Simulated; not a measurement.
# Resistance of the fcc Au(111) / fcc Cu(111) interface, two mixed layers, 2x2

Aim: the specific resistance of the fcc Au(111) / fcc Cu(111) interface, two mixed layers, 2x2. Experiment: current-perpendicular-to-plane resistances of sputtered multilayers at 4.2 K give 2AR = 0.3 ± 0.01 fΩ m² (J. Bass, CPP magnetoresistance of magnetic multilayers: a critical review, arXiv:1511.07387 (2015), Table 10). Those interfaces are textured, rough and intermixed over some layers.

Program: an electronic-structure code. Level of theory: plane-wave DFT, PBE, PAW files; ballistic transport by layer matching (Landauer), zero bias. Results are calculated unless marked as measured.

### 1. The starting structure

The cell holds 72 atoms: 36 Au and 36 Cu. Its edges and angles: a = 5.440 Å, b = 5.440 Å, c = 40.410 Å, α = 90.0°, β = 90.0°, γ = 120.0°. It derives from Au and Cu. Regions: Au, 36 atoms (34 Au and 2 Cu); Cu, 36 atoms (2 Au and 34 Cu). The structure's axis is c.

### 2. Transmission: mixed layers, first draw

Sputtered interfaces are intermixed. The two layers next to the interface are filled half and half at random in a 2×2 cell. Energies from -0.06 to 0.06 eV in steps of 0.04 eV are too few for the program's thermal sum, so it prints no conductance; for a metal the transmission near the Fermi level serves, at a fraction of the cost.

Input file input.yaml:

```yaml
crystal:
  lattice:
    - [5.4399209601, 0.0, 0.0]
    - [-2.71996048, 4.711109746, 0.0]
    - [0.0, 0.0, 40.4100037908]
  atoms:
    - { symbol: Au, position: [0.0, 0.0, 0.0247463476] }
    - { symbol: Au, position: [0.0, 0.5, 0.0247463476] }
    - { symbol: Au, position: [0.5, 0.0, 0.0247463476] }
    - { symbol: Au, position: [0.5, 0.5, 0.0247463476] }
    - { symbol: Au, position: [0.1666666667, 0.3333333333, 0.0902426575] }
    - { symbol: Au, position: [0.1666666667, 0.8333333333, 0.0902426575] }
    - { symbol: Au, position: [0.6666666667, 0.3333333333, 0.0902426575] }
    - { symbol: Au, position: [0.6666666667, 0.8333333333, 0.0902426575] }
    - { symbol: Au, position: [0.3333333333, 0.1666666667, 0.1557389674] }
    - { symbol: Au, position: [0.3333333333, 0.6666666667, 0.1557389674] }
    - { symbol: Au, position: [0.8333333333, 0.1666666667, 0.1557389674] }
    - { symbol: Au, position: [0.8333333333, 0.6666666667, 0.1557389674] }
    - { symbol: Au, position: [0.0, 0.0, 0.2212352774] }
    - { symbol: Au, position: [0.0, 0.5, 0.2212352774] }
    - { symbol: Au, position: [0.5, 0.0, 0.2212352774] }
    - { symbol: Au, position: [0.5, 0.5, 0.2212352774] }
    - { symbol: Au, position: [0.1666666667, 0.3333333333, 0.2867315873] }
    - { symbol: Au, position: [0.1666666667, 0.8333333333, 0.2867315873] }
    - { symbol: Au, position: [0.6666666667, 0.3333333333, 0.2867315873] }
    - { symbol: Au, position: [0.6666666667, 0.8333333333, 0.2867315873] }
    - { symbol: Au, position: [0.3333333333, 0.1666666667, 0.3522278972] }
    - { symbol: Au, position: [0.3333333333, 0.6666666667, 0.3522278972] }
    - { symbol: Au, position: [0.8333333333, 0.1666666667, 0.3522278972] }
    - { symbol: Au, position: [0.8333333333, 0.6666666667, 0.3522278972] }
    - { symbol: Au, position: [0.0, 0.0, 0.4177242072] }
    - { symbol: Au, position: [0.0, 0.5, 0.4177242072] }
    - { symbol: Au, position: [0.5, 0.0, 0.4177242072] }
    - { symbol: Au, position: [0.5, 0.5, 0.4177242072] }
    - { symbol: Au, position: [0.1666666667, 0.3333333333, 0.4832205171] }
    - { symbol: Au, position: [0.1666666667, 0.8333333333, 0.4832205171] }
    - { symbol: Au, position: [0.6666666667, 0.3333333333, 0.4832205171] }
    - { symbol: Au, position: [0.6666666667, 0.8333333333, 0.4832205171] }
    - { symbol: Au, position: [0.3333333333, 0.1666666667, 0.548716827] }
    - { symbol: Au, position: [0.3333333333, 0.6666666667, 0.548716827] }
    - { symbol: Cu, position: [0.8333333333, 0.1666666667, 0.548716827] }
    - { symbol: Cu, position: [0.8333333333, 0.6666666667, 0.548716827] }
    - { symbol: Au, position: [0.0, 0.0, 0.6042723826] }
    - { symbol: Cu, position: [0.0, 0.5, 0.6042723826] }
    - { symbol: Cu, position: [0.5, 0.0, 0.6042723826] }
    - { symbol: Au, position: [0.5, 0.5, 0.6042723826] }
    - { symbol: Cu, position: [0.1666666667, 0.3333333333, 0.6498871838] }
    - { symbol: Cu, position: [0.1666666667, 0.8333333333, 0.6498871838] }
    - { symbol: Cu, position: [0.6666666667, 0.3333333333, 0.6498871838] }
    - { symbol: Cu, position: [0.6666666667, 0.8333333333, 0.6498871838] }
    - { symbol: Cu, position: [0.3333333333, 0.1666666667, 0.6955019849] }
    - { symbol: Cu, position: [0.3333333333, 0.6666666667, 0.6955019849] }
    - { symbol: Cu, position: [0.8333333333, 0.1666666667, 0.6955019849] }
    - { symbol: Cu, position: [0.8333333333, 0.6666666667, 0.6955019849] }
    - { symbol: Cu, position: [0.0, 0.0, 0.7411167861] }
    - { symbol: Cu, position: [0.0, 0.5, 0.7411167861] }
    - { symbol: Cu, position: [0.5, 0.0, 0.7411167861] }
    - { symbol: Cu, position: [0.5, 0.5, 0.7411167861] }
    - { symbol: Cu, position: [0.1666666667, 0.3333333333, 0.7867315873] }
    - { symbol: Cu, position: [0.1666666667, 0.8333333333, 0.7867315873] }
    - { symbol: Cu, position: [0.6666666667, 0.3333333333, 0.7867315873] }
    - { symbol: Cu, position: [0.6666666667, 0.8333333333, 0.7867315873] }
    - { symbol: Cu, position: [0.3333333333, 0.1666666667, 0.8323463885] }
    - { symbol: Cu, position: [0.3333333333, 0.6666666667, 0.8323463885] }
    - { symbol: Cu, position: [0.8333333333, 0.1666666667, 0.8323463885] }
    - { symbol: Cu, position: [0.8333333333, 0.6666666667, 0.8323463885] }
    - { symbol: Cu, position: [0.0, 0.0, 0.8779611897] }
    - { symbol: Cu, position: [0.0, 0.5, 0.8779611897] }
    - { symbol: Cu, position: [0.5, 0.0, 0.8779611897] }
    - { symbol: Cu, position: [0.5, 0.5, 0.8779611897] }
    - { symbol: Cu, position: [0.1666666667, 0.3333333333, 0.9235759909] }
    - { symbol: Cu, position: [0.1666666667, 0.8333333333, 0.9235759909] }
    - { symbol: Cu, position: [0.6666666667, 0.3333333333, 0.9235759909] }
    - { symbol: Cu, position: [0.6666666667, 0.8333333333, 0.9235759909] }
    - { symbol: Cu, position: [0.3333333333, 0.1666666667, 0.969190792] }
    - { symbol: Cu, position: [0.3333333333, 0.6666666667, 0.969190792] }
    - { symbol: Cu, position: [0.8333333333, 0.1666666667, 0.969190792] }
    - { symbol: Cu, position: [0.8333333333, 0.6666666667, 0.969190792] }
kpoints:
  mp_grid: { grid: [5, 5, 1] }
hamiltonian:
  xc: pbe
scf:
  occupations: { method: fermi_dirac, width: 0.1 }
output:
  transmission:
    leads: [[12, 16], [52, 56]]
    kmesh: [16, 16]
    e_range: [-0.06, 0.06]
    de: 0.04
  write_potential: true
  write_density: true
  volumetric_format: npy
  elf: true
```

The run is started by

```console
dft run input.yaml --threads 4 --pin off --max-ram 15360MiB --backend cpu --events-out ev --progress --plain --runs-dir out
```

Numbers of over 12 decimals in the logs are rounded to 6 here.

The log of the run:

```text
Engine: dft, aarch64-unknown-linux-gnu
Pseudopotentials: kind: paw
Pseudopotential: Au, paw, valence charge 19, recommended cutoff 420 eV (normal), Au.paw
Pseudopotential: Cu, paw, valence charge 19, recommended cutoff 420 eV (normal), Cu.paw
Functional definition: PBE
  parameter kappa = 0.804
  parameter beta = 0.066725
  exchange = pbe_x(kappa = kappa, mu = beta*pi^2/3)
  correlation = pbe_c(beta = beta)
Crystal: 72 atoms, lattice volume = 1035.630 Å³
Basis set: ecut = 420 eV, 20145 PW (Γ)
Bands: 821, of which v1, the nominal top of the filled ones, is band 684 counted from 1 (683 counted from 0)
Symmetry: 1 space group operations
Space group: P1 (ITA 1), of the structure as read, at distance tolerance 1.0e-4 Å
k-points: 13 of 25 (time reversal used)
Non-local potential: Au, projectors of the file, l = 0: 3, l = 1: 2, l = 2: 2, l = 3: 1
Non-local potential: Cu, projectors of the file, l = 0: 3, l = 1: 2, l = 2: 3, l = 3: 1
PAW form: soft (Blöchl's): semilocal exchange-correlation on the pseudo side does not see the compensation charge
PAW one-centre angular grid: Au, 590 points (default); XC on 64 Gauss nodes
PAW one-centre angular grid: Cu, 590 points (default); XC on 64 Gauss nodes
Initial density: superposition of atomic densities (neutral atoms: chi_scale 0, normalization atom), corrected by the library's trained network
Initial wavefunctions: pseudopotential atomic-orbital guess
Functional: x = pbe(κ = 0.804, μ = 0.219515), c = pbe(β = 0.066725)
SCF iter   1: F=—  HF=-711873.966571 eV  |F-HF|=—  |Δ(HF+E_count)|=         —  Δρ=5.60e-3  dr2=2.15e1  ethr=1.77e-3  ⟨swp⟩=5.0  Hψ=33720  notcnv=0  defer=929
preconditioner: auto → Kerker (q_TF=auto, 2.858 Å⁻¹)  [metal: Δε(μ)=0.081 eV  Ē_g=10.329 eV  σ=0.100 eV  W_gap=0.20  n_scr=438 (ndim 8)  ℏωp=32.5 eV  f_vac=0.000  D(μ)=12.75/eV (n_scr^D=72)]
SCF iter   2: F=—  HF=-711873.907492 eV  |F-HF|=—  |Δ(HF+E_count)|=   5.91e-2  Δρ=2.89e-3  dr2=1.48e1  ethr=1.57e-3  ⟨swp⟩=1.2  Hψ=12299  notcnv=0  defer=957
SCF iter   3: F=—  HF=-711873.827075 eV  |F-HF|=—  |Δ(HF+E_count)|=   8.04e-2  Δρ=4.20e-3  dr2=5.93e0  ethr=1.08e-3  ⟨swp⟩=1.1  Hψ=9332  notcnv=0  defer=1046
SCF iter   4: F=—  HF=-711873.760468 eV  |F-HF|=—  |Δ(HF+E_count)|=   6.66e-2  Δρ=1.91e-3  dr2=4.10e-1  ethr=4.34e-4  ⟨swp⟩=2.0  Hψ=9368  notcnv=0  defer=1067
SCF iter   5: F=—  HF=-711873.754332 eV  |F-HF|=—  |Δ(HF+E_count)|=   6.14e-3  Δρ=5.19e-4  dr2=1.32e-1  ethr=3.00e-5  ⟨swp⟩=1.0  Hψ=12285  notcnv=0  defer=1114
SCF iter   6: F=—  HF=-711873.752790 eV  |F-HF|=—  |Δ(HF+E_count)|=   1.54e-3  Δρ=2.54e-4  dr2=1.76e-2  ethr=9.64e-6  ⟨swp⟩=1.0  Hψ=9347  notcnv=0  defer=1114
SCF iter   7: F=—  HF=-711873.752677 eV  |F-HF|=—  |Δ(HF+E_count)|=   1.13e-4  Δρ=4.47e-4  dr2=7.57e-3  ethr=1.29e-6  ⟨swp⟩=2.0  Hψ=15898  notcnv=0  defer=1114
SCF iter   8: F=—  HF=-711873.752274 eV  |F-HF|=—  |Δ(HF+E_count)|=   4.02e-4  Δρ=9.88e-5  dr2=1.79e-3  ethr=5.54e-7  ⟨swp⟩=2.1  Hψ=17667  notcnv=0  defer=1114
SCF iter   9: F=—  HF=-711873.752302 eV  |F-HF|=—  |Δ(HF+E_count)|=   2.81e-5  Δρ=4.91e-5  dr2=6.86e-4  ethr=1.31e-7  ⟨swp⟩=1.0  Hψ=9347  notcnv=0  defer=1114
SCF iter  10: F=—  HF=-711873.752230 eV  |F-HF|=—  |Δ(HF+E_count)|=   7.25e-5  Δρ=2.03e-5  dr2=6.33e-5  ethr=5.01e-8  ⟨swp⟩=1.0  Hψ=9347  notcnv=0  defer=1114
SCF iter  11: F=—  HF=-711873.755090 eV  |F-HF|=—  |Δ(HF+E_count)|=   2.86e-3  Δρ=2.62e-5  dr2=2.36e-5  ethr=4.63e-9  ⟨swp⟩=2.0  Hψ=15547  notcnv=0  defer=1114
SCF iter  12: F=—  HF=-711873.755089 eV  |F-HF|=—  |Δ(HF+E_count)|=   1.08e-6  Δρ=1.48e-5  dr2=9.55e-6  ethr=1.72e-9  ⟨swp⟩=2.0  Hψ=17733  notcnv=0  defer=1114
SCF iter  13: F=—  HF=-711873.755088 eV  |F-HF|=—  |Δ(HF+E_count)|=   5.12e-7  Δρ=4.80e-6  dr2=5.01e-6  ethr=6.98e-10  ⟨swp⟩=2.0  Hψ=11100  notcnv=0  defer=1114
SCF iter  14: F=—  HF=-711873.755088 eV  |F-HF|=—  |Δ(HF+E_count)|=   1.23e-7  Δρ=2.68e-6  dr2=1.41e-6  ethr=3.66e-10  ⟨swp⟩=1.0  Hψ=9347  notcnv=0  defer=1114
SCF iter  15: F=—  HF=-711873.755088 eV  |F-HF|=—  |Δ(HF+E_count)|=   4.27e-8  Δρ=2.41e-6  dr2=3.54e-7  ethr=1.03e-10  ⟨swp⟩=1.5  Hψ=9368  notcnv=0  defer=1114
SCF iter  16: F=-711873.755088 eV  HF=-711873.755088 eV  |F-HF|=3.27e-8  |Δ(HF+E_count)|=   1.32e-8  Δρ=1.05e-6  dr2=3.14e-8  ethr=7.31e-12  ⟨swp⟩=9.1  Hψ=40057  notcnv=0
SCF 1 converged in 16 iterations: F = -711873.755088 eV  dr2 = 3.14e-8
  greatest PAW one-centre occupation: 1.000 electrons in one spin orbital (limit 2), on the Au atom at site 33 (counted from 0), in its partial waves of l = 0
transmission: 442 of 4420 steps passed
transmission: 884 of 4420 steps passed
[...]
transmission: 4420 of 4420 steps passed
SCF converged after 16 iterations
Free energy (F): -711873.755088 eV
Harris-Foulkes:  -711873.755088 eV  (|F-HF|=3.27e-8)
Internal energy: -711873.251321 eV  (E = F + TS)
E sigma→0 (E₀):  -711873.503205 eV
Entropy (-TS):   -0.503767 eV (-6.997 meV/atom)
Fermi energy:    19.261002 eV
--- Per-component energies (eV) ---
  E_band       = -19843.779288
  E_kinetic    = 32633.085795
  E_local      = -561270.032481  (includes V_loc(G=0)·N_el)
  E_nonlocal   = 16729.330625
  E_hartree    = 267749.999700
  E_xc         = -11458.772536
  E_vxc        = -14105.512146  (∫ρ·V_xc dr)
  E_paw        = -409331.133928  (= ΣΔE_a)
  E_vpaw       = -29330.791442  (= ΣTr[D̂ρ^β])
  E_aug_tail   = 0.061404  (compensation charges beyond the density's cutoff)
  E_ewald      = -46925.789900
  E_smearing   = -0.503767  (= −TS)
  E_closure    = -0.000000  (closes the sum)
  Σ components = -711873.755088   (vs F -711873.755088, Δ=0.00e0)
--- Band table (eV; the first three rows and the last of 13) ---
  k-point 0: bands = [... 680 lower, 19.4935, 19.4970, 19.5064, 19.5394, 19.5757, 19.5929, 19.6078, 19.7951, ... 133 higher]
  k-point 1: bands = [... 680 lower, 19.0905, 19.1128, 19.1798, 19.2549, 19.3793, 19.3894, 19.5186, 19.5502, ... 133 higher]
  k-point 2: bands = [... 680 lower, 19.0418, 19.0911, 19.1633, 19.1964, 19.5566, 19.5678, 19.7461, 19.7526, ... 133 higher]
  k-point 12: bands = [... 680 lower, 18.5024, 18.7622, 18.7832, 18.9916, 18.9971, 19.4492, 19.4557, 19.8410, ... 133 higher]
--- Transmission ---
  basis      : 223 plane waves across, 34 finite elements along
  points     : 130, standing for a mesh of 16 x 16
  energies   : 4 from -0.060000 to 0.060000 eV about the Fermi level, 0.040000 eV apart; the leads are filled to 0.000000 eV, and channels, transmission and decay are at -0.020000 eV
  crystal 0  : Au4, at the sites [12, 16], period 2.6467 Å, over 21.17 Å; its Hamiltonian steps by up to 3.4 meV
    offset         : up to 0.0000 Å between an atom of the period and one for which it stands
    channels       : 2.683594e0 a spin
    conductance    : none, the energies end too early or step too widely for 300 K: set another output.transmission.e_range or a lower de, or, where they end at an eighth of basis.ecutwfc, a higher one
  crystal 1  : Cu4, at the sites [52, 56], period 1.8433 Å, over 14.75 Å; its Hamiltonian steps by up to 5.8 meV
    offset         : up to 0.0000 Å between an atom of the period and one for which it stands
    channels       : 3.718750e0 a spin
    conductance    : none, the energies end too early or step too widely for 300 K: set another output.transmission.e_range or a lower de, or, where they end at an eighth of basis.ecutwfc, a higher one
  junction   : crystal 0 to crystal 1, 10.96 to 31.57 Å
    transmission   : 2.538818e0 a spin
    conductance    : none, the energies end too early or step too widely for 300 K: set another output.transmission.e_range or a lower de, or, where they end at an eighth of basis.ecutwfc, a higher one
```

Elapsed: 49 min, on 4 threads of Arm Neoverse V1, shared host; peak memory 8.7 GiB; 3.2 h of CPU time.

The column dr2 measures how far the density is from self-consistency, as an energy; F and HF (Harris–Foulkes) agree once it is small.

This step gave:

```yaml
free_energy: -711873.7551 eV
energy_at_zero_smearing: -711873.5032 eV
fermi_energy: 19.26 eV
cell_area: 25.63 Å²
transmission_per_spin_nearest_the_fermi_level: 2.539
open_channels_per_spin_nearest_the_fermi_level: 2.684
open_channels_per_spin_upper_lead: 3.719
step_of_the_lead_s_potential: 3.4 meV
step_of_the_upper_lead_s_potential: 5.8 meV
```

Per spin. Transmission, zone mean against energy, zero at the Fermi level:

```csv
energy (eV),"transmission, zone mean"
-0.0600,2.54
-0.0200,2.54
0.0200,2.55
0.0600,2.55
```

Per spin. The open channels, zone mean by energy, zero at the Fermi level:

```csv
energy (eV),lead,upper lead
-0.0600,2.71,3.72
-0.0200,2.68,3.72
0.0200,2.68,3.72
0.0600,2.71,3.72
```

Transmission over k1 and k2. At -0.0200 eV from the Fermi level (the log's summary may quote the solved energy on the other side of it).

Ten even steps from '_' (0.98) to '@' (2.98):
```
%%==%%@@@@@@@@%%==%%@@@@@@@@@@@@
@@%%==%%@@@@@@@@==%%@@@@@@@@@@@@
@@@@@@==@@@@@@@@==@@@@@@@@@@@@@@
@@@@@@@@__==++==__@@@@@@@@@@@@@@
@@@@@@@@==__====__++@@@@@@@@@@@@
@@@@@@@@++++**--**==++@@@@@@@@@@
%%%%@@@@++==--####--==++@@@@%%%%
========____**######**____======
%%%%%%@@@@++==--####--==++@@@@%%
@@@@@@@@@@@@++==**--**++++@@@@@@
@@@@@@@@@@@@@@++__====__==@@@@@@
@@@@@@@@@@@@@@@@__==++==__@@@@@@
@@@@@@@@@@@@@@@@==@@@@@@@@==@@@@
@@@@@@@@@@@@@@%%==@@@@@@@@%%==%%
%%@@@@@@@@@@@@%%==%%@@@@@@@@%%==
==%%@@@@@@@@@@%%==%%@@@@@@@@@@%%
```
Columns: k1 (b1) from -0.5 to 0.438; rows upwards: k2 (b2) from -0.5 to 0.438.

Open channels over k1 and k2. At -0.0200 eV from the Fermi level (the log's summary may quote the solved energy on the other side of it).

Ten even steps from '0' (1.00) to '9' (3.00):
```
9599999959999999
9959999959999999
9995999959999999
9999055509999999
9999505505999999
9999559595599999
9999555995559999
5555009999900555
9999955599555999
9999995595955999
9999999505505999
9999999905550999
9999999959999599
9999999959999959
9999999959999995
5999999959999999
```
Columns: k1 (b1) from -0.5 to 0.438; rows upwards: k2 (b2) from -0.5 to 0.438.

Valence density in the ca plane at fractional y = 0.000, with atoms of Au and Cu within 0.2 Å of it. It is the smooth field of the valence electrons, not physical close to the nuclei.

Ten steps, logarithmic in the rise over the least value, from '0' (0 e/Å³) to '9' (51 e/Å³), each cell a mean:
```
00000256642000000000000001356641000000000158
11000134421000111000000000134421000000000013
32100011100001232000011100011110111001110000
32100001100001332100012100000000121101211000
21100022210001221000001000011100011000110011
10000245541000110000000000146520000000000136
00000357652000000000000000279841000000000169
00000256642000000000000000268731000000000158
11000134421000111000011100023310000000000013
32100011100001232000123210000000111001110000
32100001100001332100123210000000121101211000
21100022210001221000112110123210011000110011
10000245541000110000001001245531000000000136
00000357652000000000000001367642000000000169
```
Columns run along c (16.0 Å, from fractional 0.35 to 0.75 of the cell), rows up along a (5.4 Å). Atoms in or near the plane, at fractional coordinates: Au at (0.42, 0.00), Au at (0.42, 0.50), Au at (0.60, 0.00), Cu at (0.60, 0.50), Cu at (0.74, 0.00), Cu at (0.74, 0.50).

Electrostatic potential energy in the ca plane at fractional y = 0.000, with atoms of Au and Cu within 0.2 Å of it. With pseudopotentials it is smooth inside the atoms' cores, unlike the true potential.

Values in eV, 8 rows by 16 columns, each cell a mean:
```
 17  18 -20  -9  20  16  21  21  19   4 -26   9  19  20  19  -9
  0  20  12  16  18  -3  17  16  10  19  11  15   9  14  10  17
  5  20   4  10  18   2  18  17  13  18   8  17  12  16  13  12
 19  17 -25 -14  20  18  21  21  20   6 -29  12  21  21  20 -15
 17  18 -20  -9  20  16  21  19  17  10 -22  14  19  20  19  -9
  0  20  12  16  17  -3  17  10   1  19  15  16   9  14  10  17
  5  20   4  10  18   2  18  13   6  15   0  15  12  16  13  12
 19  17 -25 -14  20  18  21  21  19   0 -30   6  20  21  20 -15
```
Columns run along c (16.0 Å, from fractional 0.35 to 0.75 of the cell; values clipped at the 3rd and 97th percentile), rows up along a (5.4 Å). Atoms in or near the plane, at fractional coordinates: Au at (0.42, 0.00), Au at (0.42, 0.50), Au at (0.60, 0.00), Cu at (0.60, 0.50), Cu at (0.74, 0.00), Cu at (0.74, 0.50).

ELF in the ca plane at fractional y = 0.000, with atoms of Au and Cu within 0.2 Å of it. It is the smooth field of the valence electrons, not physical close to the nuclei.

Ten even steps from '0' (0.12) to '9' (0.85), each cell a mean:
```
11101367753101111000011112467642211111111026
22100245542001222100000011245432100110001101
43210112210012333210000001122221000010000110
44210011110013443210000000111111000010000111
32100133321012332100000000000001000110000100
11101356652001111100000110013211110111011113
11001468753101111000011110049711211111121029
11101367753101111000111110037411211111111026
22100245542001221100122211001101100110001101
43210112210012343101234321000011000010000110
44210011110013443201234421111111000010000111
32100133321012332100233321134321000010000100
11101356652001111000122111356542100111011013
11001468753101111000011112468752211111121029
```
Columns run along c (16.0 Å, from fractional 0.35 to 0.75 of the cell), rows up along a (5.4 Å). Atoms in or near the plane, at fractional coordinates: Au at (0.42, 0.00), Au at (0.42, 0.50), Au at (0.60, 0.00), Cu at (0.60, 0.50), Cu at (0.74, 0.00), Cu at (0.74, 0.50).

Over the solved energies the transmission per spin lies between 2.54 and 2.55, out of 2.70 channels of the lead on average (up to 2.71).

### 3. Resistance: mixed layers, first draw

This step: plane-wave DFT, PBE, PAW files; ballistic transport by layer matching (Landauer), zero bias; specific resistance of one interface, 1/T less the mean of the leads' 1/N.

Numbers from this step:

```
area resistance                                           : 0.2422 fΩ m²
T over the leads' mean channel count                      : 0.7930
twice the interface resistance (2AR, or 2AR* for magnets) : 0.4844 fΩ m²
```

Twice the interface resistance is 0.484 fΩ m² here, against 0.3 measured.

By hand, with T and the leads' channels N averaged over the energies near the Fermi level: RA = A (h/2e²)(1/T − ½[1/N₁ + 1/N₂]) = 25.63×10⁻²⁰ m² × 12 906 Ω × (1/2.543 − ½[1/2.695 + 1/3.719]) = 0.242 fΩ m².

(Part 1 of 2 ends here.)

[Logs are printed without paths, hosts, clocks, repeated set-up lines and the standing remarks that a program may print on its own settings, such as how far it seeks lower states.]

[Hosts, paths, dates, database ids (printed as entryN), source tags and the programs' standing remarks are cut or masked in the printed files.]
